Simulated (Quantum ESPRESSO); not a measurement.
# Energy of a fixed spin moment in CrSe₂ from the difference of its two Fermi levels

A fixed-spin-moment calculation shows how the energy of a crystal changes as a magnetic moment is built up. For CrSe₂, a layered metal with one chromium atom in its trigonal cell, the curve shows whether energy is gained when all chromium moments grow in parallel. Antiferromagnetic order would need a larger cell and is not tested here. Each run also yields two Fermi levels, one per spin channel. Half their difference is the slope of the energy curve, so the curve can be rebuilt without subtracting total energies, and the two routes check each other.

## The slope of the energy

Let N↑ and N↓ be the electron numbers of the two channels and M = N↑ − N↓ the moment per cell in Bohr magnetons. Janak's theorem states that the derivative of the Kohn–Sham energy with respect to the occupation of a level is the energy of that level. When the occupations are smeared, the quantity made stationary at given N↑ and N↓ is the free energy of the smeared functional, and the two Fermi levels are the multipliers that fix the two electron numbers. With E standing for this free energy from here on, and the lattice held fixed,

dE = E_F↑ dN↑ + E_F↓ dN↓

The total number N = N↑ + N↓ is constant, so

N↑ = (N + M)/2,  N↓ = (N − M)/2

and therefore dN↑ = dM/2 and dN↓ = −dM/2. Writing h for the slope, we find

h = dE/dM = (E_F↑ − E_F↓)/2

Moving one electron from down to up changes M by two, which is where the half comes from.

A field B acting on the spins adds −μ_B B M to the energy. The sum is stationary when

μ_B B = (E_F↑ − E_F↓)/2

This is the field that balances the moment. The balance is stable only where h rises with M.

Without a field or spin–orbit coupling, turning over all spins changes M to −M and leaves E unchanged. The slope of the unpolarised state is therefore zero, and

E(M) − E(0) = ∫₀ᴹ h(M′) dM′

So far nothing has been approximated beyond the functional itself, provided that all states lie on one continuous branch of solutions.

## From five points to an integral

With equal steps δM, the trapezoid rule gives

E_T = δM [h₀/2 + h₁ + h₂ + h₃ + h₄/2]

Its error is of order δM². Using only every second point gives a value E_T,2 whose leading error is four times as large. Eliminating that error leaves

E_S = E_T + (E_T − E_T,2)/3 = (δM/3) [h₀ + 4h₁ + 2h₂ + 4h₃ + h₄]

This is Simpson's rule, with an error of order δM⁴.

## The numbers for CrSe₂

| quantity | symbol | value | unit | origin |
| --- | --- | --- | --- | --- |
| step of the moment | δM | 0.3653 | μB | set in the calculation |

Constants: μ_B = 5.7884×10⁻⁵ eV/T.

The Fermi levels were computed in the local density approximation (LDA), with a smearing of 0.1 eV.

Difference of the Fermi levels, up less down, against the fixed moment per cell (computed: Quantum ESPRESSO, LDA, k mesh 8×8×4, total moment held fixed by two Fermi levels, smearing 0.1 eV):

| point | M (μB) | E_F↑ − E_F↓ (meV) |
| --- | --- | --- |
| 0 | 0 | 0 |
| 1 | 0.3650 | −205.5 |
| 2 | 0.7310 | −374.2 |
| 3 | 1.096 | −504.2 |
| 4 | 1.461 | −580.1 |

The step is a quarter of the last tabulated moment, and the tabulated moments are equally spaced to within their rounding. The calculations went on to larger moments, which are left out of the table and of the sums; "the last moment" always means the last one tabulated.

**Balancing field at the last moment.** Half the difference of the Fermi levels, converted from meV to eV and divided by the Bohr magneton, gives

B₄ = (−580.1 × 10⁻³ eV) / (2 × 5.7884×10⁻⁵ eV/T) = −5011 T

The minus sign means that the field points against the moment.

**Trapezoid rule.** Since h is half the tabulated difference and h₀ = 0,

E_T = (0.3653/2) × [−205.5 − 374.2 − 504.2 − 580.1/2] meV = −251.0 meV

The slope is in meV per μ_B and the step in μ_B, so the product is an energy per cell.

**Trapezoid rule with the doubled step.**

E_T,2 = (2 × 0.3653/2) × [−374.2 − 580.1/2] meV = −242.7 meV

**Correction for the finite step.**

δ_T = (E_T − E_T,2)/3 = [−251.0 − (−242.7)]/3 meV = −2.77 meV

**Simpson's rule.**

E_S = (0.3653/3) × [4 × (−205.5) + 2 × (−374.2) + 4 × (−504.2) − 580.1]/2 meV = −253.7 meV

Adding δ_T to E_T gives the same value within rounding, as it must by construction.

## Against the free energies

The reference is the difference of the self-consistent free energies at the last moment and at zero, computed with the same functional, mesh and smearing.

| quantity | model | reference value | unit | model less reference |
| --- | --- | --- | --- | --- |
| free energy at the last moment less that at zero, trapezoid | −251.0 | −253.7 (a) | meV | +2.7 (+1.1 %) |
| free energy at the last moment less that at zero, Simpson | −253.7 | −253.7 (a) | meV | 0 (+0.0 %) |

(a) Full calculation: Quantum ESPRESSO, LDA, k mesh 8×8×4, difference of self-consistent free energies, smearing 0.1 eV.

Simpson's rule agrees with the reference to the last printed digit. The trapezoid value lies 2.7 meV too high, and the step correction accounts for this. The slope curve bends upwards, so the straight chords of the trapezoid rule run above it and miss part of the energy gain.

Both sides of the comparison rest on the same functional and the same cell. The agreement therefore confirms the identity and the integration; it is no test of the LDA against experiment. The identity would fail if the calculation jumped to another branch, for instance from a low-moment to a high-moment solution with a different energy. It would also be the wrong identity for energies extrapolated to zero smearing.

## What the agreement says about CrSe₂

The energy gained up to the last moment is accounted for by a continuous growth of the moment out of the unpolarised state, with no sign of a jump in energy on the way. The slope is negative from the first step. In the LDA, and in the cell used here, the unpolarised state therefore gives way to a ferromagnetic moment. This does not make ferromagnetism the ground state: with one chromium atom per cell, all chromium moments are parallel by construction, and an antiferromagnetic arrangement might lie lower still. Nor was the cell relaxed in the LDA. Relaxing it could change the slope, the energy gain and the free moment, and this series does not show by how much.

The difference of the Fermi levels is not the exchange splitting. Filling the two channels unequally in rigid bands would push the up level above the down level; the exchange splitting lowers the up bands relative to the down bands. The negative sign shows that exchange outweighs the cost of filling, which is Stoner's instability.

Within the table, the difference of the Fermi levels grows in size ever more slowly. From one point to the next it falls by roughly 210, 170, 130 and finally 76 meV. As long as it falls, the opposing field would balance the moment only as a pencil is balanced on its tip. The fall does not go on: at the next larger moment calculated, the difference is already smaller in size, and at the largest moments it is positive. The turn lies near the last tabulated moment, and the points are too widely spaced to say on which side of it. A free solution requires the two Fermi levels to coincide. Apart from the unpolarised state, that happens only beyond the last tabulated point: in the same cell, the full calculation without a constraint settles at a moment of about 2.2 μ_B. The 253.7 meV per cell is thus a part of the energy gain computed for ferromagnetic polarisation in this cell, not the whole of it.

Wall times in the study that this comes from, which may hold more runs than are used here (Quantum ESPRESSO's pw.x, SCF, LDA, spin-polarised, CrSe2, 3 atoms, k-mesh 8×8×4, cutoff 544.2 eV): 10 runs, 32 to 43 s each, on 2 MPI ranks of Arm Neoverse V1, shared host.

[Starting structures of one or more of these runs were taken from the Materials Project.]

[This study's Quantum ESPRESSO runs used version 7.5.]
